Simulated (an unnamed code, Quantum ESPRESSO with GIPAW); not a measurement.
# Shieldings and field gradients in GaBO3, part 2 of 2

The task is to compute the NMR parameters of GaBO3 site by site.

Quantum ESPRESSO with GIPAW; PBE.

So far. Step 3 (Magnetic response): An axis of order three or more runs through Ga and B, so two principal values coincide and the skew is ±1. In this run the largest span is that of O (site symmetry 2), with principal values 60.4, 108.6 and 188.0 ppm. On O the middle shielded direction lies along its short bond to B.

### Step 4. Electric field gradients

Level of this step: DFT, PBE, plane-wave PAW, default files, scalar-relativistic, field gradients (unnamed code).

11B, 17O and 71Ga have a quadrupole moment, which couples to the field gradient and broadens the lines. The gradient is a property of the ground-state density and needs no response; it is taken from a second code that counts the whole PAW charge. C_Q = eQV_zz/h, with Q = 0.04059 barn for 11B, -0.02558 barn for 17O, 0.107 barn for 71Ga.

This step: DFT, PBE, plane-wave PAW, default files (PAW set soft_2), scalar-relativistic, field gradients (unnamed code), on the same atoms.

input.yaml

```yaml
crystal:
  lattice:
    - [2.28295, 1.318061797, 4.7254666667]
    - [-2.28295, 1.318061797, 4.7254666667]
    - [0.0, -2.6361235941, 4.7254666667]
  atoms:
    - { symbol: Ga, position: [0.5, 0.5, 0.5] }
    - { symbol: Ga, position: [0.0, 0.0, 0.0] }
    - { symbol: O, position: [0.75, 0.0514219352, 0.4485780648] }
    - { symbol: O, position: [0.0514219352, 0.4485780648, 0.75] }
    - { symbol: O, position: [0.4485780648, 0.75, 0.0514219352] }
    - { symbol: O, position: [0.25, 0.9485780648, 0.5514219352] }
    - { symbol: O, position: [0.9485780648, 0.5514219352, 0.25] }
    - { symbol: O, position: [0.5514219352, 0.25, 0.9485780648] }
    - { symbol: B, position: [0.75, 0.75, 0.75] }
    - { symbol: B, position: [0.25, 0.25, 0.25] }
kpoints:
  mp_grid: { grid: [5, 5, 5] }
scf:
  occupations: { method: fixed }
hamiltonian:
  xc: pbe
output:
  forces: false
  stress: false
  efg: { quadrupole_moments_barn: { Ga: 0.107, O: -0.02558, B: 0.04059 } }
```

On the command line:

```sh
dft run input.yaml --threads 4 --pin off --max-ram 8192MiB --backend cpu --events-out ev --progress --plain --runs-dir out
```

Output:

```text
[... set-up, SCF cycles and energies left out ...]
--- PAW observables at the nuclei: V_zz in 10²¹ V/m², potentials from the cell's mean, atoms counted from 1 ---
  atom   1  Ga V_zz =    -1.781028   η = 0.0000   by run symmetry: allowed   C_q = -4.6080 MHz
  atom   2  Ga V_zz =    -1.781028   η = 0.0000   by run symmetry: allowed   C_q = -4.6080 MHz
  atom   3  O  V_zz =    -9.248088   η = 0.1291   by run symmetry: allowed   C_q = +5.7201 MHz
  atom   4  O  V_zz =    -9.248088   η = 0.1291   by run symmetry: allowed   C_q = +5.7201 MHz
  atom   5  O  V_zz =    -9.248088   η = 0.1291   by run symmetry: allowed   C_q = +5.7201 MHz
  atom   6  O  V_zz =    -9.248088   η = 0.1291   by run symmetry: allowed   C_q = +5.7201 MHz
  atom   7  O  V_zz =    -9.248088   η = 0.1291   by run symmetry: allowed   C_q = +5.7201 MHz
  atom   8  O  V_zz =    -9.248088   η = 0.1291   by run symmetry: allowed   C_q = +5.7201 MHz
  atom   9  B  V_zz =    +2.706517   η = 0.0000   by run symmetry: allowed   C_q = +2.6563 MHz
  atom  10  B  V_zz =    +2.706517   η = 0.0000   by run symmetry: allowed   C_q = +2.6563 MHz
[the lines on potentials at the nuclei are left out]
```

The job ended after 1.5 s (4 threads of Intel Xeon Platinum 8175M at 2.50GHz (Skylake/Cascade Lake), shared host; peak memory 0.51 GiB).

The same from gipaw.x, job efg, which warns that it leaves out the neighbours' augmentation charge. V_zz in 10²¹ V/m²:

```tsv
site	unnamed code	gipaw.x	η_Q, first	η_Q, second
Ga	-1.781	-1.210	0.00	0.00
O	-9.248	-11.091	0.13	0.27
B	2.707	2.325	0.00	0.00
```

Among gradients over 0.05 the ratio is farthest from one on Ga, by 32 %; the first column is used below.

Among nuclei of half-integer spin the second-order effect is largest for 17O on O (spin 5/2, C_Q 5.72 MHz): at 9.4 T it moves the centre of gravity of the MAS line by -67 ppm from δ_iso, and by a quarter of that at twice the field, by δ_Q = −(3/40)(C_Q/ν0)²(1 + η²/3)[I(I+1) − 3/4]/[I²(2I−1)²] × 10⁶ ppm with ν0 = 54.3 MHz.

### Step 5. NMR parameters by site

Covalently bonded atoms count as neighbours within 1.18 times the sum of their radii. Otherwise a cation's neighbours lie within 1.2 times its shortest bond (1.3 for large cations, each anion's radius taken off where they differ), and an anion's are the cations that count it.

```tsv
site	atom no.	atoms in cell	surroundings	bonds (Å)	σ_iso (ppm)	C_Q (MHz)	η_Q
Ga	1	2	GaO6	1.989	1721	-4.61	0.00
O	3	6	non-bridging on B; 3 neighbours	1.38 to 1.99	119.0	5.72	0.13
B	9	2	BO3	1.376	63.6	2.66	0.00
```

Simulated spectrum: 11B fast MAS, 16.4 T (224.1 MHz), central transition to second order, lines broadened by 0.5 ppm; the axis counts ppm from the isotropic position of B, as −Δσ; rigid lattice, with dipolar and J couplings and satellite transitions left out.

offset (ppm), intensity and a bar:
```
     1.05       0.00 
     0.67       0.00 
     0.29       0.01 
    -0.08       0.01 
    -0.43       0.02 #
    -0.81       0.09 ###
    -1.18       0.69 #####################
    -1.41       1.00 ##############################
    -1.53       0.95 #############################
    -1.91       0.65 ####################
    -2.28       0.53 ################
    -2.63       0.48 ##############
    -3.01       0.45 #############
    -3.38       0.43 #############
    -3.76       0.43 #############
    -4.11       0.44 #############
    -4.48       0.48 ##############
    -4.86       0.56 #################
    -5.21       0.75 #######################
    -5.32       0.79 ########################
    -5.58       0.53 ################
    -5.96       0.13 ####
    -6.31       0.09 ###
    -6.68       0.08 ##
    -7.06       0.07 ##
    -7.44       0.07 ##
    -7.78       0.06 ##
    -8.16       0.06 ##
    -8.54       0.05 #
    -8.88       0.02 #
    -9.26       0.00 
    -9.64       0.00 
    -9.98       0.00 
   -10.36       0.00 
   -10.74       0.00 
   -11.08       0.00
```

Most prominent maxima (ppm: height): -1.41: 1.00, -5.32: 0.79.

Simulated spectrum: 17O fast MAS, 9.4 T (54.3 MHz), central transition to second order, lines broadened by 2.1 ppm; the axis counts ppm from the isotropic position of O, as −Δσ; rigid lattice, with dipolar and J couplings and satellite transitions left out.

offset (ppm), intensity and a bar:
```
     -3.6       0.00 
     -9.1       0.00 
    -14.6       0.01 
    -20.1       0.52 ################
    -25.2       0.65 ####################
    -30.3       1.00 ##############################
    -30.8       0.98 #############################
    -36.3       0.60 ##################
    -41.4       0.50 ###############
    -46.9       0.44 #############
    -52.4       0.41 ############
    -57.5       0.39 ############
    -63.0       0.38 ###########
    -68.6       0.38 ###########
    -74.1       0.38 ###########
    -79.2       0.39 ############
    -84.7       0.42 #############
    -90.2       0.47 ##############
    -95.3       0.57 #################
    -99.5       0.85 ##########################
   -100.8       0.74 ######################
   -106.3       0.46 ##############
   -111.4       0.12 ####
   -117.0       0.07 ##
   -122.5       0.06 ##
   -128.0       0.06 ##
   -133.1       0.06 ##
   -138.6       0.06 ##
   -144.1       0.06 ##
   -149.2       0.05 ##
   -154.7       0.05 ##
   -160.3       0.05 ##
   -165.4       0.05 #
   -170.9       0.00 
   -176.4       0.00 
   -181.5       0.00
```

Most prominent maxima (ppm: height): -30.3: 1.00, -99.5: 0.85.

### Step 6. What the settings change

Each row names what was changed: the structure as given shows what the relaxation did.

Changes of σ_iso (ppm) against the run above (PBE, cutoffs 70 and 420 Ry, mesh 4×4×4).

```tsv
run	f-sum miss	Ga	O	B
structure as given	0.011	-1.0	-0.5	-0.2
```

### Step 7. Summary of results

```yaml
11b_shielding_without_shape_term: 63.6 ppm
11b_size_of_c_q: 2.66 MHz
17o_shielding_without_shape_term: 119.0 ppm
17o_size_of_c_q: 5.72 MHz
71ga_shielding_without_shape_term: 1721 ppm
71ga_size_of_c_q: 4.61 MHz
```

What this shows: 11B has one site (BO3), with isotropic shielding 63.6 ppm (shape term left out) and C_Q 2.66 MHz. A shift needs a reference, δ = σ_ref − σ, fixed on measured compounds; for 11B of this kind at this level too few were at hand, or they scattered too widely about a line, so none is given. A finer mesh and a higher cutoff were not carried through on these files. In PBE checks against another PAW code, field gradients made this way came out 2 to 6 % larger on O (three silicas and corundum) and 10 % smaller on Al (corundum alone). This build of gipaw.x prints that it is not audited and that its numbers are no references by themselves. It also reports spline_ps as false although the input sets it; why was not traced. pw.x warned of eigenvalues not converged in some cycles of 2 ground-state runs, which then met the threshold.

[Banner, clock, file and message-heading lines were taken out of the pw.x and gipaw.x logs.]

[Logs are printed without paths, hosts, clocks, repeated set-up lines and the standing remarks that a program may print on its own settings, such as how far it seeks lower states.]

[Hosts, paths, dates, database ids (printed as entryN), source tags and the programs' standing remarks are cut or masked in the printed files.]

[Where no reference line passes its bar on scatter, no shift is given, so a measured shift of this compound may stand uncompared.]

[This study's Quantum ESPRESSO runs used a patched development version (8.0dev).]
